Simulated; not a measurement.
# CaS (Oldhamite, Fm-3m): from the cell to its phonons, part 2 of 3

How does CaS (Oldhamite, Fm-3m) vibrate, and is this structure a minimum?

DFT PBE, scalar-relativistic, plane waves, PAW; PAW set soft_1.

So far. Step 3 (Relaxing to small forces for the phonons): The forces vanish by symmetry and the pressure is -0.008 GPa, within the tolerances set. The cell now holds 23.29 Å³/atom. The relaxed cell has a = 5.712 Å (conventional setting).

The database entry behind the starting cell differs from later determinations by our own check (0.1 to 0.3 % short, probably kX units), so it need not match the best structure at ambient conditions.

### 4. Zone-centre response

The zone centre comes first: it holds the modes that light can see, as far as symmetry allows. The response to a homogeneous field gives the Born charges and the dielectric tensor.

input.yaml

```yaml
crystal:
  lattice:
    - [0.0, 2.8559400276, 2.8559400276]
    - [2.8559400276, 0.0, 2.8559400276]
    - [2.8559400276, 2.8559400276, 0.0]
  atoms:
    - { symbol: Ca, position: [0.0, 0.0, 0.0] }
    - { symbol: S, position: [0.5, 0.5, 0.5] }
kpoints:
  mp_grid: { grid: [8, 8, 8] }
hamiltonian:
  xc: pbe
  pseudopotentials: { kind: paw, paw: { folder: soft_1 } }
scf:
  occupations: { method: fixed }
output:
  eigenvalues: true
phonons:
  method: dfpt
  dielectric: true
  rigid_motions: translations
```

The run is started by

```console
$ dft run input.yaml --threads 4 --pin off --max-ram 10240MiB --backend cpu --events-out ev --progress --plain --runs-dir out
```

Numbers of over 12 decimals in the logs are rounded to 6 here.

The program printed:

```text
[...]
Crystal: 2 atoms, lattice volume = 46.588 Å³
Basis set: ecut = 420 eV, 941 PW (Γ), exchange–correlation on 54×54×54 points (8 copies of the dense FFT grid, shifted against one another)
Bands: 12, of which v1, the nominal top of the filled ones, is band 8 counted from 1 (7 counted from 0)
Symmetry: 48 space group operations
k-points: 59 of 512 (irreducible under 8 space group operations, time reversal used)
[...]
SCF iter   1: F=—  HF=-2723.532144 eV  |F-HF|=—  |Δ(HF+E_count)|=         —  Δρ=3.57e-2  dr2=7.92e-1  ethr=3.10e-3  ⟨swp⟩=4.8  Hψ=4135  notcnv=0  defer=32
[...]
SCF iter   9: F=-2723.264119 eV  HF=-2723.264119 eV  |F-HF|=1.82e-12  |Δ(HF+E_count)|=  6.91e-11  Δρ=4.15e-8  dr2=8.63e-13  ethr=1.00e-12  ⟨swp⟩=9.5  Hψ=5194  notcnv=0
SCF 1 converged in 9 iterations: F = -2723.264119 eV  dr2 = 8.63e-13
[...]
DFPT response loops at Γ: preconditioner auto → none (the input reference at scf.mixing.eps_inf says where Resta's filter doesn't serve); β = 0.50; Broyden in place of MSR1
── the response to a field inside a basis, on 8×8×8 k-points: an SCF that follows is theirs, and a resumed run solves both again ──
Bands: 9, of which v1, the nominal top of the filled ones, is band 8 counted from 1 (7 counted from 0)
k-points: 60 of 512 (irreducible under 12 space group operations)
[...]
Eigensolver: Dense (60 Hₖ)
SCF iter   1: F=—  HF=-2723.262713 eV  |F-HF|=—  |Δ(HF+E_count)|=         —  Δρ=6.34e-5  dr2=2.34e-7  ethr=1.00e-1
[...]
SCF iter   2: F=-2723.262714 eV  HF=-2723.262714 eV  |F-HF|=4.04e-7  |Δ(HF+E_count)|=   1.17e-6  Δρ=3.22e-5  dr2=6.00e-8  ethr=1.46e-9
SCF 1 converged in 2 iterations: F = -2723.262714 eV  dr2 = 6.00e-8
[...]
SCF converged after 9 iterations
Free energy (F): -2723.264119 eV
[...]
Internal energy: -2723.264119 eV  (E = F + TS)
E sigma→0 (E₀):  -2723.264119 eV
Fermi energy:    5.892362 eV
[...]
--- Band table (eV; the first three rows and the last of 59) ---
  k-point 0: bands = [... 4 lower, -5.3989, 5.8924, 5.8924, 5.8924, 9.9906, 10.0563, 10.0563, 10.0563]
  k-point 1: bands = [... 4 lower, -5.2941, 5.2392, 5.6724, 5.6724, 10.0422, 10.2811, 10.2811, 10.7650]
  k-point 2: bands = [... 4 lower, -5.0284, 4.0888, 5.2378, 5.2378, 10.1677, 10.8515, 10.8515, 12.0342]
  k-point 58: bands = [... 4 lower, -4.6749, 4.1293, 4.1293, 4.3645, 10.7058, 10.7058, 11.8554, 12.2725]
--- Phonons (Γ-DFPT): 2 representative perturbations + reference, on 59 of 512 k-points (Σ response iterations 6) ---
  k mesh reduced under 8 symmetry operations, with k and −k counted as one. Each operation leaves every solved perturbation unchanged. A smaller set is not considered because the run solves the response to a homogeneous field
  ASR residual: 5.381e-5 → 0.000e0 eV/Å²; symmetrization residual: 1.318e-6 eV/Å²
  ASR residual per site (eV/Å²): 2.31e-5 5.38e-5
  Γ frequencies (cm⁻¹): 0.00 0.00 0.00 214.73 214.73 214.73
  ε∞ (high-frequency dielectric tensor):
        4.986833    -0.000000     0.000000
       -0.000000     4.986833    -0.000000
        0.000000    -0.000000     4.986833
  ε⁰ (static dielectric tensor: ions relaxed, cell fixed):
       12.180058     0.000000     0.000000
        0.000000    12.180058     0.000000
        0.000000     0.000000    12.180058
  ε⁰ − ε∞ (ionic part):
        7.193225     0.000000     0.000000
        0.000000     7.193225     0.000000
        0.000000     0.000000     7.193225
  softest optical mode at Γ: 214.73 cm⁻¹; the repairs (sum rule, projections) moved no ω² at Γ by more than (0.72 cm⁻¹)²
  Born effective charges Z* (e; rows j = field, columns β = displacement):
    site 0:
         2.36500    0.00000    0.00000
        -0.00000    2.36500    0.00000
         0.00000    0.00000    2.36500
    site 1:
        -2.36500   -0.00000   -0.00000
         0.00000   -2.36500   -0.00000
        -0.00000   -0.00000   -2.36500
  Z* charge neutrality: 8.561e-4 e pre-enforcement
  solved inside a basis spanned on kpoints, on 8×8×8 k-points, its susceptibility summed on 12×12×12: ε∞ is read to err by 1.2e-2, Z* by 1.1e-2 e (field_mesh: kpoints solves on kpoints); Z* is corrected for what the basis lacks
  optical modes at Γ without the LO–TO term, one row a degenerate level:
      ω (cm⁻¹)  modes    IR ((D/Å)²/amu)
        214.73      3            21.7340
  optical modes at Γ + LO–TO along q̂ = [1.0000, 0.0000, 0.0000]:
      ω (cm⁻¹)  modes    IR ((D/Å)²/amu)
        214.73      2            14.4893
        335.58      1             7.2447
  optical modes at Γ + LO–TO along q̂ = [0.0000, 1.0000, 0.0000]:
      ω (cm⁻¹)  modes    IR ((D/Å)²/amu)
        214.73      2            14.4893
        335.58      1             7.2447
  optical modes at Γ + LO–TO along q̂ = [0.0000, 0.0000, 1.0000]:
      ω (cm⁻¹)  modes    IR ((D/Å)²/amu)
        214.73      2            14.4893
        335.58      1             7.2447
```

Elapsed: 9.3 s, on 4 threads of Arm Neoverse V1, shared host; peak memory 0.42 GiB.

In the SCF lines HF is the Harris–Foulkes energy and dr2 the Hartree energy of the density residual, in eV; the loop may stop once dr2 is under the threshold and the program's other checks hold. Hψ counts applications of the Hamiltonian.

This step gave:

| Property | Result |
| --- | --- |
| sum-rule residual before enforcement | 5.38e-5 eV/Å² |
| miss of the charge sum rule | 8.56e-4 e |
| estimated error of the dielectric tensor | 0.01216 |
| estimated error of the Born charges | 0.01110 e |
| point group | m-3m |
| highest optical mode at the zone centre (no LO-TO term) | 214.7 cm⁻¹ |
| lowest optical zone-centre mode | 214.7 cm⁻¹ |
| mean high-frequency dielectric constant | 4.987 |
| largest Born charge (third of the trace) | 2.365 e |
| mean static dielectric constant | 12.18 |
| top of the zone-centre spectrum with the field | 335.6 cm⁻¹ |

Without the LO-TO term. Patterns of degenerate modes are one choice out of their space. Modes at Γ, with each element's share of the kinetic energy:

```csv
mode,frequency (cm⁻¹),symmetry,Ca %,S %
1,0.0,acoustic,56,44
2,0.0,acoustic,56,44
3,0.0,acoustic,56,44
4,214.7,T1u,44,56
5,214.7,T1u,44,56
6,214.7,T1u,44,56
```

Displacements in mode 6 (214.7 cm⁻¹), the largest set to 1:
```
Ca1  0.00 -0.74 -0.80
S2   0.00  0.93  1.00
```

Optical modes at the zone centre, without and with the macroscopic field of the longitudinal modes; each column is sorted by frequency, so a row need not hold one and the same mode. Modes with and without the field, by row:

```csv
rank among optical modes,no field (cm⁻¹),"q along (1, 0, 0) (cm⁻¹)"
1,214.7,214.7
2,214.7,214.7
3,214.7,335.6
```

Born charge (rows field, columns displacement) (e), principal values of the symmetric part by kind of site:

```csv
atom,atoms with these values,low,middle,high,mean
Ca1,1,2.37,2.37,2.37,2.37
S2,1,-2.37,-2.37,-2.37,-2.37
```

In full for S2:

```
-2.37  0.00  0.00
 0.00 -2.37  0.00
 0.00  0.00 -2.37
```

High-frequency dielectric tensor:

```
4.99 0.00 0.00
0.00 4.99 0.00
0.00 0.00 4.99
```

Static dielectric tensor (ions relaxed, fixed cell):

```
12.18  0.00  0.00
 0.00 12.18  0.00
 0.00  0.00 12.18
```

Transverse modes. Lines of the infrared spectrum (strongest = 100):

```csv
position (cm⁻¹),label,relative intensity
215,T1u,100
```

Before it was imposed, the acoustic sum rule was missed by 5.4e-5 eV/Å² and the charge sum rule by 8.6e-4 e. Small misses are needed for a sound result but don't prove that mesh and cutoff are converged. The lowest optical mode is real, 215 cm⁻¹.

### 5. Response at finite wavevector

Stability and thermal properties need the whole zone. Linear response on a 4×4×4 q mesh gives force constants as far as a supercell of that size would, and the tensors from the zone-centre run are typed in so that the long-range dipole term is interpolated apart.

input.yaml, the sections that differ from step 4:

```yaml
phonons:
  method: dfpt
  qmesh: [4, 4, 4]
  temperatures: { t_max: 1000, t_step: 50 }
  qpath:
    path:
      - [[0.0, 0.0, 0.0], [0.5, 0.0, 0.5], [0.625, 0.25, 0.625]]
      - [[0.375, 0.375, 0.75], [0.0, 0.0, 0.0], [0.5, 0.5, 0.5], [0.5, 0.25, 0.75], [0.5, 0.0, 0.5]]
    npoints: 10
  non_analytic_term:
    high_frequency_dielectric_tensor: [[4.9868, 0.0, 0.0], [0.0, 4.9868, 0.0], [0.0, 0.0, 4.9868]]
    born_effective_charges:
      - { species: Ca, tensor: [[2.365, 0.0, 0.0], [0.0, 2.365, 0.0], [0.0, 0.0, 2.365]] }
      - { species: S, tensor: [[-2.365, 0.0, 0.0], [0.0, -2.365, 0.0], [0.0, 0.0, -2.365]] }
    source: "zone-centre run at this cell"
# crystal, kpoints, hamiltonian, scf, output: as in step 4
```

The program printed:

```text
[...]
Crystal: 2 atoms, lattice volume = 46.588 Å³
Basis set: ecut = 420 eV, 941 PW (Γ), exchange–correlation on 54×54×54 points (8 copies of the dense FFT grid, shifted against one another)
Bands: 12, of which v1, the nominal top of the filled ones, is band 8 counted from 1 (7 counted from 0)
Symmetry: 48 space group operations
k-points: 29 of 512
[...]
SCF iter   1: F=—  HF=-2723.532223 eV  |F-HF|=—  |Δ(HF+E_count)|=         —  Δρ=3.57e-2  dr2=7.93e-1  ethr=3.10e-3  ⟨swp⟩=4.6  Hψ=2013  notcnv=0  defer=16
[...]
SCF iter   9: F=-2723.264119 eV  HF=-2723.264119 eV  |F-HF|=1.36e-12  |Δ(HF+E_count)|=  9.55e-11  Δρ=4.36e-8  dr2=9.48e-13  ethr=1.00e-12  ⟨swp⟩=9.4  Hψ=2511  notcnv=0
SCF 1 converged in 9 iterations: F = -2723.264119 eV  dr2 = 9.48e-13
[...]
NSCF: frozen V_eff on 29 k-points
[...]
DFPT response loops at q = (0, 0, 0) (fractional): preconditioner auto → none (the input reference at scf.mixing.eps_inf says where Resta's filter doesn't serve); β = 0.50; Broyden in place of MSR1
[...]
SCF converged after 9 iterations
Free energy (F): -2723.264119 eV
[...]
Internal energy: -2723.264119 eV  (E = F + TS)
E sigma→0 (E₀):  -2723.264119 eV
Fermi energy:    5.892362 eV
[...]
--- Band table (eV; the first three rows and the last of 29) ---
  k-point 0: bands = [... 4 lower, -5.3989, 5.8924, 5.8924, 5.8924, 9.9906, 10.0563, 10.0563, 10.0563]
  k-point 1: bands = [... 4 lower, -5.2941, 5.2392, 5.6724, 5.6724, 10.0422, 10.2811, 10.2811, 10.7650]
  k-point 2: bands = [... 4 lower, -5.0284, 4.0888, 5.2378, 5.2378, 10.1677, 10.8515, 10.8515, 12.0342]
  k-point 28: bands = [... 4 lower, -4.6749, 4.1293, 4.1293, 4.3645, 10.7058, 10.7058, 11.8554, 12.2725]
--- Phonons (Γ-DFPT): 2 representative perturbations + reference (Σ response iterations 7) ---
  ASR residual: 5.861e-5 → 0.000e0 eV/Å²; symmetrization residual: 1.260e-6 eV/Å²
  ASR residual per site (eV/Å²): 5.44e-5 5.86e-5
  Γ frequencies (cm⁻¹): 0.00 0.00 0.00 214.73 214.73 214.73
--- Phonons (arbitrary-q DFPT): 8 irreducible q on the 4×4×4 mesh ---
  q = [0.0000, 0.0000, 0.0000] (star 1, of the zone-centre solve; hermiticity 8.34e-7, symmetrization 9.97e-14): -0.00 0.00 0.00 214.73 214.73 214.73
  q = [0.0000, 0.0000, 0.2500] (star 8, 2 solved perturbations on 288 of 512 k-point pairs; hermiticity 8.52e-7, symmetrization 7.28e-13): 97.85 97.85 151.96 208.87 208.87 321.16
[...]
q = [0.0000, 0.2500, 0.2500] (star 6, 4 solved perturbations in 528 linear systems a pass and spin channel, the states on 164 of 512 k-point pairs; hermiticity 1.36e-6, symmetrization 2.19e-12): 88.93 88.93 172.19 219.82 219.82 276.15
[...]
sum rule: each row above includes the acoustic sum rule's correction from the zone centre's row sums; it moved no ω² by more than (0.71 cm⁻¹)²
  mesh force constants: q→R imaginary residual 3.27e-18; ASR residual 5.861e-5 → 0.000e0 eV/Å²; symmetrization residual 4.441e-15 eV/Å²
  interpolated dispersion: 63 rows × 6 modes
  density of states and harmonic sums: on the 20×20×20 q-mesh, interpolated from the force constants of a 4×4×4 supercell (with the dipole–dipole term of supplied tensors)
  largest difference from the sums on the solved wave vectors: F 1.09e-2 eV, S 1.50e-5 and C_V 3.99e-6 eV/K
  zero-point energy: 0.071337 eV/cell   skipped modes (ω ≤ 0): 3   left out of the sums: 6.25e-5 of the cell's modes: C_V's classical limit lies that fraction below 3 k_B per atom; for a crystal, a wire or a layer, F and S can be off by more, and a phonons.interpolated_qmesh denser along its periods is the remedy for the sampling
```

The job ended after 65 s (4 threads; peak memory 0.88 GiB).

This step gave:

* sum-rule residual before enforcement: 5.86e-5 eV/Å²
* lowest frequency on the path: 0 cm⁻¹
* highest frequency on the path or at a solved wavevector: 335.6 cm⁻¹
* mean frequency: 191.8 cm⁻¹
* Debye temperature (second moment): 370 K
* logarithmic mean frequency: 183.2 cm⁻¹
* lowest mode on the q mesh (acoustic modes at Γ apart): 88.93 cm⁻¹
* zero-point energy per atom: 35.67 meV
* heat capacity at 300 K: 23.15 J/(mol atoms K)
* vibrational entropy at 300 K: 29.10 J/(mol atoms K)

Frequencies (cm⁻¹) solved at each irreducible wavevector; negative means imaginary. Frequencies by wavevector, by row:

```csv
q in reciprocal lattice units,star,mode 1,mode 2,mode 3,mode 4,mode 5,mode 6
0 0 0,1,0,0,0,214.7,214.7,214.7
0 0 0.25,8,97.8,97.8,152,208.9,208.9,321.2
0 0 -0.5,4,154,154,188.8,188.8,260.1,269.3
0 0.25 0.25,6,88.9,88.9,172.2,219.8,219.8,276.1
0 0.25 -0.5,24,133.7,157.4,194.3,209.7,226.5,254.8
0 0.25 -0.25,12,132.1,149.6,191.9,210.4,227.7,269.1
0 -0.5 -0.5,3,119.5,119.5,179.2,223.2,223.2,242.8
0.25 -0.5 -0.25,6,157.2,157.2,187.1,215,233.9,233.9
```

Interpolated from a 4×4×4 q mesh, with the LO-TO term (at Γ the limit along the path; where Γ stands inside the path, tables give the limit on arrival). The phonon branches at the labelled points (cm⁻¹):

```csv
point,branch 1,branch 2,branch 3,branch 4,branch 5,branch 6
Γ,0,0,0,215,215,336
halfway,89,89,172,220,220,276
X,120,120,179,223,223,243
halfway,125,139,177,220,230,241
U,140,169,180,210,237,240
jump to K,140,169,180,210,237,240
halfway,106,123,174,199,224,299
Γ,0,0,0,215,215,336
halfway,98,98,152,209,209,321
L,154,154,189,189,260,269
halfway,153,156,199,207,238,251
W,157,157,187,215,234,234
halfway,133,150,174,224,227,240
X,120,120,179,223,223,243
```

The phonon branches as a text plot (rows in cm⁻¹):

```
    329 |***                      **********
    315 |   *                    *          **
    301 |    **                 *             **
    287 |                      *                *
    273 |      *                                 **
    259 |       *            **                  *****
    245 |        ************                   *    ****   *****
    231 |             *** *******              *      **********
    217 |****************** ***  ***********             ***** **
    203 |        *         *   *****        ****    *****
    189 |       * ***       ****                *****    ***
    175 |      *     ******     *            *              *****
    161 |               *  **                    *********** *
    147 |    **           ****** *          *  **  *****   ** *
    133 |              ***   **               *              **
    119 |   *     ******       ** **       * *                 **
    105 |       **              **          *
     91 |      *                 *        *
     77 |  * **                   ***      *
     63 |   *                     **     **
     49 |  *                        *    *
     35 | *                          *  *
     21 | *                          *  *
      7 |*                            **
         Γ           X  U|K            Γ         L        W     X
```

Tetrahedra on a 20×20×20 mesh, mean over bins of 5 cm-1. Interpolated from a 4×4×4 q mesh. Table of phonon density of states by wavenumber; read off at these points:

wavenumber (cm⁻¹), phonon density of states (1/cm⁻¹/cell) and a bar:
```
        2     0.0000 
       18     0.0001 
       32     0.0005 
       52     0.0017 #
       68     0.0032 #
       82     0.0056 ##
       98     0.0094 ####
      112     0.0159 ######
      132     0.0285 ###########
      148     0.0393 ###############
      158     0.0524 ####################
      162     0.0218 ########
      178     0.0139 #####
      192     0.0747 ############################
      208     0.0490 ##################
      218     0.0799 ##############################
      228     0.0418 ################
      242     0.0421 ################
      258     0.0137 #####
      272     0.0098 ####
      288     0.0074 ###
      308     0.0055 ##
      322     0.0038 #
      338     0.0000
```

The partial phonon density of states has structure finer than the step of the table below, so its rows give means over 20 cm⁻¹, whole bins alone (the curve runs from -10 to 355 cm⁻¹). Peaks (cm⁻¹: height): Ca 155.2: 0.0477, 194.2: 0.0215, 219.4: 0.0312; S 136.8: 0.00905, 194.2: 0.0457, 219.4: 0.0444, 242.4: 0.0294.

Phonopy on the run's constants, 17x17x17 mesh, Gaussian sigma 2.6 cm-1. Interpolated from a 4×4×4 q mesh. Table of partial phonon density of states by wavenumber; means over each step; values in 1/cm⁻¹/cell:

```csv
wavenumber (cm⁻¹),Ca,S
0,1.7e-5,1.3e-5
20,1.5e-4,1.2e-4
40,5.8e-4,4.5e-4
60,0.00135,0.00101
80,0.00311,0.00217
100,0.00646,0.00398
120,0.0145,0.00748
140,0.0245,0.00833
160,0.0273,0.00509
180,0.00960,0.00673
200,0.0156,0.0345
220,0.0246,0.0369
240,0.00966,0.0232
260,0.00419,0.00955
280,0.00359,0.00464
300,0.00284,0.00341
320,0.00185,0.00224
340,2.3e-4,2.9e-4
```

Second derivatives of the energy by pair, one row for each kind of neighbour of each atom listed. Each entry sums the pair over the periodic images of the supercell that the q mesh stands for, and in a polar crystal it holds the long-range dipole part too. Force constants by pair, by row:

```csv
atom,neighbour,distance (Å),third of the trace (eV/Å²),along the pair's line (eV/Å²)
Ca1,itself,0,5.052,–
Ca1,S,2.856,-0.6879,-1.169
Ca1,Ca,4.039,-0.0272,-0.7165
Ca1,S,4.947,-0.0182,0.1858
Ca1,Ca,5.712,-0.1423,-0.4096
Ca1,S,6.386,0.0281,0.1646
Ca1,Ca,6.996,-0.0124,-0.0929
S2,itself,0,5.268,–
S2,Ca,2.856,-0.6879,-1.169
S2,S,4.039,-0.0742,-0.5651
S2,Ca,4.947,-0.0182,0.1858
S2,S,5.712,-0.0726,-0.2953
S2,Ca,6.386,0.0281,0.1646
S2,S,6.996,-0.0131,-0.0844
```

Harmonic thermodynamic functions per atom, from the density of states. Interpolated from a 4×4×4 q mesh. Thermodynamic functions, by row:

```csv
T (K),F_vib (meV/atom),S (J/mol-atom/K),C_V (J/mol-atom/K)
0,35.67,0,0
50,35.49,1.468,4.34
100,33.24,7.616,13.85
200,18.59,20.07,21.17
300,-7.13,29.1,23.15
400,-40.95,35.88,23.91
500,-81.02,41.25,24.27
600,-126.2,45.7,24.48
700,-175.5,49.48,24.6
800,-228.6,52.77,24.68
900,-284.8,55.68,24.73
1000,-343.9,58.29,24.77
```

Harmonic mean-square displacement, third of the trace. Interpolated from a 4×4×4 q mesh. Mean square displacements, by row:

```csv
T (K),Ca1 U_eq (Å²),S2 U_eq (Å²)
0,0.00264,0.0028
100,0.00359,0.00358
300,0.00838,0.00783
600,0.01626,0.01505
```

Symmetry leaves 8 wavevectors to solve. The lowest mode among them, the acoustic zeros apart, lies at q = (0, 0.25, 0.25) and is real, 88.9 cm⁻¹.

[end of part 2 of 3]

[Logs are printed without paths, hosts, clocks, repeated set-up lines and the standing remarks that a program may print on its own settings, such as how far it seeks lower states.]

[Hosts, paths, dates, database ids (printed as entryN), source tags and the programs' standing remarks are cut or masked in the printed files.]
